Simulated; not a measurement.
# B2O3 (P3_121): the gap under strain at three levels, part 2 of 3

Does the cheap functional get the change of gap under strain right for B2O3 (P3_121)?

A semilocal functional, HSE06 and G0W0, plane waves, PAW. Known limits of the many-body steps: not at the basis limit; coarse k mesh.

So far. Step 8 (Hydrostatic -1.0 %: G0W0): The gap on the mesh goes from 6.34 eV to 9.35 eV, a correction of +3.01 eV. Between the two edge states, bare exchange in place of the xc potential would open the gap by 11.79 eV, and correlation takes back 8.79 eV. Step 9 (Hydrostatic -1.0 %: HSE06): The gap stands +2.20 eV against LDA.

## Step 11: Hydrostatic +4.0 %: LDA

input.yaml reads:

```yaml
crystal:
  lattice:
    - [4.509232, 0.0, 0.0]
    - [-2.254616, 3.9051094635, 0.0]
    - [0.0, 0.0, 8.673288]
  atoms:
    - { symbol: B, position: [0.4048949305, 0.2079786716, 0.2223775782] }
    - { symbol: B, position: [0.7920213284, 0.1969162589, 0.5557109115] }
    - { symbol: B, position: [0.8030837411, 0.5951050695, 0.8890442448] }
    - { symbol: B, position: [0.2079786716, 0.4048949305, 0.7776224218] }
    - { symbol: B, position: [0.1969162589, 0.7920213284, 0.4442890885] }
    - { symbol: B, position: [0.5951050695, 0.8030837411, 0.1109557552] }
    - { symbol: O, position: [0.5811320738, 0.099432031, 0.1316462771] }
    - { symbol: O, position: [0.900567969, 0.4817000428, 0.4649796104] }
    - { symbol: O, position: [0.5182999572, 0.4188679262, 0.7983129437] }
    - { symbol: O, position: [0.099432031, 0.5811320738, 0.8683537229] }
    - { symbol: O, position: [0.4817000428, 0.900567969, 0.5350203896] }
    - { symbol: O, position: [0.4188679262, 0.5182999572, 0.2016870563] }
    - { symbol: O, position: [0.1849420561, 0.0, 0.3333333333] }
    - { symbol: O, position: [0.0, 0.1849420561, 0.6666666667] }
    - { symbol: O, position: [0.8150579439, 0.8150579439, 0.0] }
kpoints:
  mp_grid: { grid: [6, 6, 4] }
  band_path:
    path:
      - [0.0, 0.0, 0.0]
      - [0.5, 0.0, 0.0]
      - [0.33333333, 0.33333333, 0.0]
      - [0.0, 0.0, 0.5]
      - [0.5, 0.0, 0.5]
      - [0.33333333, 0.33333333, 0.5]
      - [0.233333331, 0.233333331, 0.5]
      - [0.0, 0.0, 0.45]
    npoints: 1
hamiltonian:
  xc: lda
  pseudopotentials: { kind: paw, paw: { folder: soft_1 }, xc_functional: pbe }
scf:
  occupations: { method: fermi_dirac, width: 0.02 }
  n_extra_bands: 9
output:
  eigenvalues: true
  forces: true
  stress: true
  write_density: true
  write_potential: true
  elf: true
  volumetric_format: npy
```

Run with:

```console
$ dft run input.yaml --threads 2 --pin off --max-ram 92160MiB --backend cuda --events-out ev --progress --plain --runs-dir out --devices 1 --max-vram 13GiB
```

Run time: 7.2 s. Hardware: 1 × NVIDIA H100 80GB HBM3 (shared by 6 runs) with 2 threads of AMD EPYC 7R13 (Zen 3), shared host; peak memory 0.97 GiB.

This step gave:

```yaml
pressure: -6.569 GPa
gap: 6.063 eV
valence_top_at: k = (0.000, 0.333, -0.500)
conduction_bottom_at: k = (0.000, 0.000, 0.450)
least_direct_gap: 6.142 eV
```

The gap is indirect, with the least direct gap 0.08 eV higher. The pressure of -7 GPa says that this functional would shrink the cell; it is kept.

## Step 12: Hydrostatic +4.0 %: G0W0

This step: G0W0 on LDA, plane waves, PAW; PAW set soft_1.

input.yaml, the sections that differ from step 11:

```yaml
kpoints:
  mp_grid: { grid: [6, 6, 2] }
scf:
  occupations: { method: fixed }
gw:
  n_empty_bands: 510
  ecut_chi: 140
  qp_bands: [v4, c4]
  qp_kpoints: band_edges
  screening: { model: contour_deformation }
# crystal, hamiltonian: as in step 11
# output: removed
```

Run time: 82 s. Hardware: 1 × NVIDIA H100 80GB HBM3 (shared by 6 runs) with 2 threads; peak memory 2.3 GiB; 2.1 min of CPU time.

Numbers from this step:

- bands summed: 546
- RPA ε∞ on this mesh (eigenvalues): 2.583, 2.639, 2.639
- plane waves in the screening matrix: 599
- G0W0 gap on the mesh: 9.219 eV
- k of the valence top: 0, 0.3333, -0.5
- k of the conduction bottom: 0, 0, -0.5
- starting gap on the mesh: 6.064 eV
- least direct G0W0 gap on the computed points: 9.369 eV

The gap on the mesh goes from 6.06 eV to 9.22 eV, a correction of +3.15 eV. Between the two edge states, bare exchange in place of the xc potential would open the gap by 11.74 eV, and correlation takes back 8.58 eV.

## Step 13: Hydrostatic +4.0 %: HSE06

This step: DFT, HSE06, plane waves, PAW; PAW set soft_1.

Edit input.yaml of step 12 so:

```diff
@@ -23,12 +23,20 @@
   mp_grid: { grid: [6, 6, 2] }
+  band_path:
+    path:
+      - [0.0, 0.0, 0.0]
+      - [0.5, 0.0, 0.0]
+      - [0.33333333, 0.33333333, 0.0]
+      - [0.0, 0.0, 0.5]
+      - [0.5, 0.0, 0.5]
+      - [0.33333333, 0.33333333, 0.5]
+      - [0.233333331, 0.233333331, 0.5]
+      - [0.0, 0.0, 0.45]
+    npoints: 1
 hamiltonian:
-  xc: lda
-  pseudopotentials: { kind: paw, paw: { folder: soft_1 }, xc_functional: pbe }
+  xc: hse06
+  pseudopotentials: { kind: paw, paw: { folder: soft_1 } }
 scf:
   occupations: { method: fixed }
-gw:
-  n_empty_bands: 510
-  ecut_chi: 140
-  qp_bands: [v4, c4]
-  qp_kpoints: band_edges
-  screening: { model: contour_deformation }
+  n_extra_bands: 9
+output:
+  eigenvalues: true
```

Run time: 71 s. Hardware: 1 × NVIDIA H100 80GB HBM3 (shared by 6 runs) with 2 threads; peak memory 1.7 GiB; 95 s of CPU time.

Numbers from this step:

* gap: 8.239 eV
* valence top at: k = (0.000, 0.333, -0.500)
* conduction bottom at: k = (0.000, 0.000, 0.450)
* least direct gap: 8.346 eV

The gap stands +2.18 eV against LDA.

## Step 14: Uniaxial along z +4.0 %: relaxing the ions

This step: DFT, LDA, plane waves, PAW; PAW set soft_1.

The cell differs from the one that the last finished run ended in (a 4.509 → 4.336 Å, b 4.509 → 4.336 Å).

input.yaml reads:

```yaml
crystal:
  lattice:
    - [4.3358, 0.0, 0.0]
    - [-2.1679, 3.7549129457, 0.0]
    - [0.0, 0.0, 8.673288]
  atoms:
    - { symbol: B, position: [0.3986134787, 0.2321249354, 0.225131087] }
    - { symbol: B, position: [0.7678750646, 0.1664885432, 0.5584644203] }
    - { symbol: B, position: [0.8335114568, 0.6013865213, 0.8917977537] }
    - { symbol: B, position: [0.2321249354, 0.3986134787, 0.774868913] }
    - { symbol: B, position: [0.1664885432, 0.7678750646, 0.4415355797] }
    - { symbol: B, position: [0.6013865213, 0.8335114568, 0.1082022463] }
    - { symbol: O, position: [0.595777164, 0.1448533967, 0.1268804356] }
    - { symbol: O, position: [0.8551466033, 0.4509237674, 0.460213769] }
    - { symbol: O, position: [0.5490762326, 0.404222836, 0.7935471023] }
    - { symbol: O, position: [0.1448533967, 0.595777164, 0.8731195644] }
    - { symbol: O, position: [0.4509237674, 0.8551466033, 0.539786231] }
    - { symbol: O, position: [0.404222836, 0.5490762326, 0.2064528977] }
    - { symbol: O, position: [0.161301255, 0.0, 0.3333333333] }
    - { symbol: O, position: [0.0, 0.161301255, 0.6666666667] }
    - { symbol: O, position: [0.838698745, 0.838698745, 0.0] }
kpoints:
  mp_grid: { grid: [6, 6, 2] }
hamiltonian:
  xc: lda
  pseudopotentials: { kind: paw, paw: { folder: soft_1 }, xc_functional: pbe }
scf:
  occupations: { method: fermi_dirac, width: 0.02 }
relax:
  f_tol: 0.01
output:
  write_density: true
  write_potential: true
  elf: true
  volumetric_format: npy
```

Elapsed: 16 s, on 1 × NVIDIA H100 80GB HBM3 (shared by 6 runs) with 2 threads; peak memory 0.97 GiB; 12 s of CPU time.

Step by step:

```
step  energy less that of the first step (eV)  largest force component (eV/Å)
   1                                   0.0000                          0.7795
   2                                  -0.0989                          0.4586
   3                                  -0.1298                          0.0687
   4                                  -0.1305                          0.0654
   5                                  -0.1314                          0.0079
   6                                  -0.1314                          0.0079
```

Forces are held to the 6 operations that the run works with; a distortion that breaks them can't arise in this run.

The atoms that moved most (Å):

```
atom      dx      dy      dz  length
 O13   0.064   0.000   0.000   0.064
 O15  -0.032  -0.055   0.000   0.064
 O14  -0.032   0.055   0.000   0.064
  O8   0.035   0.027   0.003   0.045
  O7   0.006  -0.044   0.003   0.045
 O10  -0.041  -0.017  -0.003   0.045
 O12   0.035  -0.027  -0.003   0.045
 O11   0.006   0.044  -0.003   0.045
```

## Step 15: Uniaxial along z +4.0 %: LDA

input.yaml reads:

```yaml
crystal:
  lattice:
    - [4.3358, 0.0, 0.0]
    - [-2.1679, 3.7549129457, 0.0]
    - [0.0, 0.0, 8.673288]
  atoms:
    - { symbol: B, position: [0.402752571, 0.2249324876, 0.2247385108] }
    - { symbol: B, position: [0.7750675124, 0.1778200834, 0.5580718442] }
    - { symbol: B, position: [0.8221799166, 0.597247429, 0.8914051775] }
    - { symbol: B, position: [0.2249324876, 0.402752571, 0.7752614892] }
    - { symbol: B, position: [0.1778200834, 0.7750675124, 0.4419281558] }
    - { symbol: B, position: [0.597247429, 0.8221799166, 0.1085948225] }
    - { symbol: O, position: [0.5913810299, 0.1331396882, 0.1272803548] }
    - { symbol: O, position: [0.8668603118, 0.4582413417, 0.4606136882] }
    - { symbol: O, position: [0.5417586583, 0.4086189701, 0.7939470215] }
    - { symbol: O, position: [0.1331396882, 0.5913810299, 0.8727196452] }
    - { symbol: O, position: [0.4582413417, 0.8668603118, 0.5393863118] }
    - { symbol: O, position: [0.4086189701, 0.5417586583, 0.2060529785] }
    - { symbol: O, position: [0.1759501555, 0.0, 0.3333333333] }
    - { symbol: O, position: [0.0, 0.1759501555, 0.6666666667] }
    - { symbol: O, position: [0.8240498445, 0.8240498445, 0.0] }
kpoints:
  mp_grid: { grid: [6, 6, 4] }
  band_path:
    path:
      - [0.0, 0.0, 0.0]
      - [0.5, 0.0, 0.0]
      - [0.33333333, 0.33333333, 0.0]
      - [0.0, 0.0, 0.5]
      - [0.5, 0.0, 0.5]
      - [0.33333333, 0.33333333, 0.5]
      - [0.233333331, 0.233333331, 0.5]
      - [0.0, 0.0, 0.45]
    npoints: 1
hamiltonian:
  xc: lda
  pseudopotentials: { kind: paw, paw: { folder: soft_1 }, xc_functional: pbe }
scf:
  occupations: { method: fermi_dirac, width: 0.02 }
  n_extra_bands: 9
output:
  eigenvalues: true
  forces: true
  stress: true
```

The job ended after 6.7 s (1 × NVIDIA H100 80GB HBM3 (shared by 6 runs) with 2 threads; peak memory 0.91 GiB).

This step gave:

- pressure: -2.869 GPa
- gap: 6.220 eV
- valence top at: k = (0.233, 0.233, 0.500)
- conduction bottom at: k = (0.000, 0.000, 0.450)
- least direct gap: 6.457 eV

The gap is indirect, with the least direct gap 0.24 eV higher.

## Step 16: Uniaxial along z +4.0 %: G0W0

This step: G0W0 on LDA, plane waves, PAW; PAW set soft_1.

Edit input.yaml of step 15 so:

```diff
@@ -22,14 +22,3 @@
 kpoints:
-  mp_grid: { grid: [6, 6, 4] }
-  band_path:
-    path:
-      - [0.0, 0.0, 0.0]
-      - [0.5, 0.0, 0.0]
-      - [0.33333333, 0.33333333, 0.0]
-      - [0.0, 0.0, 0.5]
-      - [0.5, 0.0, 0.5]
-      - [0.33333333, 0.33333333, 0.5]
-      - [0.233333331, 0.233333331, 0.5]
-      - [0.0, 0.0, 0.45]
-    npoints: 1
+  mp_grid: { grid: [6, 6, 2] }
 hamiltonian:
@@ -38,7 +27,8 @@
 scf:
-  occupations: { method: fermi_dirac, width: 0.02 }
-  n_extra_bands: 9
-output:
-  eigenvalues: true
-  forces: true
-  stress: true
+  occupations: { method: fixed }
+gw:
+  n_empty_bands: 510
+  ecut_chi: 140
+  qp_bands: [v4, c4]
+  qp_kpoints: band_edges
+  screening: { model: contour_deformation }
```

The job ended after 37 s (1 × NVIDIA H100 80GB HBM3 (shared by 6 runs) with 2 threads; peak memory 2.1 GiB).

This step gave:

```
bands summed                                 : 546
RPA ε∞ on this mesh (eigenvalues)            : 2.726, 2.726, 2.734
plane waves in the screening matrix          : 515
G0W0 gap on the mesh                         : 9.313 eV
k of the valence top                         : 0, -0.5, -0.5
k of the conduction bottom                   : 0, 0, -0.5
starting gap on the mesh                     : 6.226 eV
least direct G0W0 gap on the computed points : 9.629 eV
```

The gap on the mesh goes from 6.23 eV to 9.31 eV, a correction of +3.09 eV. Between the two edge states, bare exchange in place of the xc potential would open the gap by 11.73 eV, and correlation takes back 8.64 eV.

## Step 17: Uniaxial along z +4.0 %: HSE06

This step: DFT, HSE06, plane waves, PAW; PAW set soft_1.

Edit input.yaml of step 16 so:

```diff
@@ -23,12 +23,20 @@
   mp_grid: { grid: [6, 6, 2] }
+  band_path:
+    path:
+      - [0.0, 0.0, 0.0]
+      - [0.5, 0.0, 0.0]
+      - [0.33333333, 0.33333333, 0.0]
+      - [0.0, 0.0, 0.5]
+      - [0.5, 0.0, 0.5]
+      - [0.33333333, 0.33333333, 0.5]
+      - [0.233333331, 0.233333331, 0.5]
+      - [0.0, 0.0, 0.45]
+    npoints: 1
 hamiltonian:
-  xc: lda
-  pseudopotentials: { kind: paw, paw: { folder: soft_1 }, xc_functional: pbe }
+  xc: hse06
+  pseudopotentials: { kind: paw, paw: { folder: soft_1 } }
 scf:
   occupations: { method: fixed }
-gw:
-  n_empty_bands: 510
-  ecut_chi: 140
-  qp_bands: [v4, c4]
-  qp_kpoints: band_edges
-  screening: { model: contour_deformation }
+  n_extra_bands: 9
+output:
+  eigenvalues: true
```

Run time: 58 s. Hardware: 1 × NVIDIA H100 80GB HBM3 (shared by 6 runs) with 2 threads; peak memory 1.7 GiB; 78 s of CPU time.

This step gave:

* gap: 8.402 eV
* valence top at: L
* conduction bottom at: k = (0.000, 0.000, 0.450)
* least direct gap: 8.679 eV

The gap stands +2.18 eV against LDA, and the valence top moves to (0.500, 0.000, 0.500).

## Step 18: Biaxial in xy +1.0 %: relaxing the ions

This step: DFT, LDA, plane waves, PAW; PAW set soft_1.

The cell differs from the one that the last finished run ended in (a 4.336 → 4.379 Å, b 4.336 → 4.379 Å, c 8.673 → 8.340 Å).

input.yaml reads:

```yaml
crystal:
  lattice:
    - [4.379158, 0.0, 0.0]
    - [-2.189579, 3.7924620752, 0.0]
    - [0.0, 0.0, 8.3397]
  atoms:
    - { symbol: B, position: [0.3986134787, 0.2321249354, 0.225131087] }
    - { symbol: B, position: [0.7678750646, 0.1664885432, 0.5584644203] }
    - { symbol: B, position: [0.8335114568, 0.6013865213, 0.8917977537] }
    - { symbol: B, position: [0.2321249354, 0.3986134787, 0.774868913] }
    - { symbol: B, position: [0.1664885432, 0.7678750646, 0.4415355797] }
    - { symbol: B, position: [0.6013865213, 0.8335114568, 0.1082022463] }
    - { symbol: O, position: [0.595777164, 0.1448533967, 0.1268804356] }
    - { symbol: O, position: [0.8551466033, 0.4509237674, 0.460213769] }
    - { symbol: O, position: [0.5490762326, 0.404222836, 0.7935471023] }
    - { symbol: O, position: [0.1448533967, 0.595777164, 0.8731195644] }
    - { symbol: O, position: [0.4509237674, 0.8551466033, 0.539786231] }
    - { symbol: O, position: [0.404222836, 0.5490762326, 0.2064528977] }
    - { symbol: O, position: [0.161301255, 0.0, 0.3333333333] }
    - { symbol: O, position: [0.0, 0.161301255, 0.6666666667] }
    - { symbol: O, position: [0.838698745, 0.838698745, 0.0] }
kpoints:
  mp_grid: { grid: [6, 6, 4] }
hamiltonian:
  xc: lda
  pseudopotentials: { kind: paw, paw: { folder: soft_1 }, xc_functional: pbe }
scf:
  occupations: { method: fermi_dirac, width: 0.02 }
relax:
  f_tol: 0.01
output:
  write_density: true
  write_potential: true
  elf: true
  volumetric_format: npy
```

Elapsed: 13 s, on 1 × NVIDIA H100 80GB HBM3 (shared by 6 runs) with 2 threads; peak memory 0.98 GiB.

The steps of the relaxation:

```
step  energy less that of the first step (eV)  largest force component (eV/Å)
   1                                   0.0000                          0.2961
   2                                  -0.0231                          0.1564
   3                                  -0.0299                          0.0503
   4                                  -0.0308                          0.0193
   5                                  -0.0309                          0.0020
```

Forces are held to the 6 operations that the run works with; a distortion that breaks them can't arise in this run.

The atoms that moved most (Å):

```
atom      dx      dy      dz  length
  O8   0.024   0.021   0.008   0.033
 O11   0.007   0.031  -0.008   0.033
 O10  -0.030  -0.010  -0.008   0.033
  O7   0.007  -0.031   0.008   0.033
  O9  -0.030   0.010   0.008   0.033
 O12   0.024  -0.021  -0.008   0.033
  B2   0.008   0.017  -0.006   0.020
  B1   0.011  -0.015  -0.006   0.020
```

## Step 19: Biaxial in xy +1.0 %: LDA

input.yaml reads:

```yaml
crystal:
  lattice:
    - [4.379158, 0.0, 0.0]
    - [-2.189579, 3.7924620752, 0.0]
    - [0.0, 0.0, 8.3397]
  atoms:
    - { symbol: B, position: [0.3991943018, 0.2281148488, 0.2244548538] }
    - { symbol: B, position: [0.7718851512, 0.1710794529, 0.5577881872] }
    - { symbol: B, position: [0.8289205471, 0.6008056982, 0.8911215205] }
    - { symbol: B, position: [0.2281148488, 0.3991943018, 0.7755451462] }
    - { symbol: B, position: [0.1710794529, 0.7718851512, 0.4422118128] }
    - { symbol: B, position: [0.6008056982, 0.8289205471, 0.1088784795] }
    - { symbol: O, position: [0.5931994419, 0.1366719986, 0.1278277516] }
    - { symbol: O, position: [0.8633280014, 0.4565274433, 0.4611610849] }
    - { symbol: O, position: [0.5434725567, 0.4068005581, 0.7944944182] }
    - { symbol: O, position: [0.1366719986, 0.5931994419, 0.8721722484] }
    - { symbol: O, position: [0.4565274433, 0.8633280014, 0.5388389151] }
    - { symbol: O, position: [0.4068005581, 0.5434725567, 0.2055055818] }
    - { symbol: O, position: [0.1641308091, 0.0, 0.3333333333] }
    - { symbol: O, position: [0.0, 0.1641308091, 0.6666666667] }
    - { symbol: O, position: [0.8358691909, 0.8358691909, 0.0] }
kpoints:
  mp_grid: { grid: [6, 6, 4] }
  band_path:
    path:
      - [0.0, 0.0, 0.0]
      - [0.5, 0.0, 0.0]
      - [0.33333333, 0.33333333, 0.0]
      - [0.0, 0.0, 0.5]
      - [0.5, 0.0, 0.5]
      - [0.33333333, 0.33333333, 0.5]
      - [0.233333331, 0.233333331, 0.5]
      - [0.0, 0.0, 0.45]
    npoints: 1
hamiltonian:
  xc: lda
  pseudopotentials: { kind: paw, paw: { folder: soft_1 }, xc_functional: pbe }
scf:
  occupations: { method: fermi_dirac, width: 0.02 }
  n_extra_bands: 9
output:
  eigenvalues: true
  forces: true
  stress: true
```

The job ended after 6.9 s (1 × NVIDIA H100 80GB HBM3 (shared by 6 runs) with 2 threads; peak memory 0.92 GiB; 6.3 s of CPU time).

Numbers from this step:

```
pressure             : -3.676 GPa
gap                  : 6.265 eV
valence top at       : k = (0.233, 0.233, 0.500)
conduction bottom at : k = (0.000, 0.000, 0.450)
least direct gap     : 6.472 eV
```

The gap is indirect, with the least direct gap 0.21 eV higher.

## Step 20: Biaxial in xy +1.0 %: G0W0

This step: G0W0 on LDA, plane waves, PAW; PAW set soft_1.

Edit input.yaml of step 19 so:

```diff
@@ -22,14 +22,3 @@
 kpoints:
-  mp_grid: { grid: [6, 6, 4] }
-  band_path:
-    path:
-      - [0.0, 0.0, 0.0]
-      - [0.5, 0.0, 0.0]
-      - [0.33333333, 0.33333333, 0.0]
-      - [0.0, 0.0, 0.5]
-      - [0.5, 0.0, 0.5]
-      - [0.33333333, 0.33333333, 0.5]
-      - [0.233333331, 0.233333331, 0.5]
-      - [0.0, 0.0, 0.45]
-    npoints: 1
+  mp_grid: { grid: [6, 6, 2] }
 hamiltonian:
@@ -38,7 +27,8 @@
 scf:
-  occupations: { method: fermi_dirac, width: 0.02 }
-  n_extra_bands: 9
-output:
-  eigenvalues: true
-  forces: true
-  stress: true
+  occupations: { method: fixed }
+gw:
+  n_empty_bands: 510
+  ecut_chi: 140
+  qp_bands: [v4, c4]
+  qp_kpoints: band_edges
+  screening: { model: contour_deformation }
```

Wall time 56 s (1 × NVIDIA H100 80GB HBM3 (shared by 6 runs) with 2 threads); peak memory 2.1 GiB.

This step gave:

```yaml
bands_summed: 546
rpa_eps_infinity_on_this_mesh_eigenvalues: 2.730, 2.796, 2.796
plane_waves_in_the_screening_matrix: 527
g0w0_gap_on_the_mesh: 9.330 eV
k_of_the_valence_top: 0, 0.3333, -0.5
k_of_the_conduction_bottom: 0, 0, -0.5
starting_gap_on_the_mesh: 6.275 eV
least_direct_g0w0_gap_on_the_computed_points: 9.577 eV
```

The gap on the mesh goes from 6.27 eV to 9.33 eV, a correction of +3.06 eV. Between the two edge states, bare exchange in place of the xc potential would open the gap by 11.77 eV, and correlation takes back 8.71 eV.

(Part 2 of 3 ends here.)

[Paths, hosts, dates, memory and timing lines, banners, echoed tables and standing remarks are left out of the program output.]

[Logs are printed without paths, hosts, clocks, repeated set-up lines and the standing remarks that a program may print on its own settings, such as how far it seeks lower states.]

[Runs of the session that timed out or met a known fault of the program may be left out.]

[Cells called generated may have been cut or substituted from an entry of the Crystallography Open Database or the Materials Project.]

[Hosts, paths, dates, database ids (printed as entryN), source tags and the programs' standing remarks are cut or masked in the printed files.]
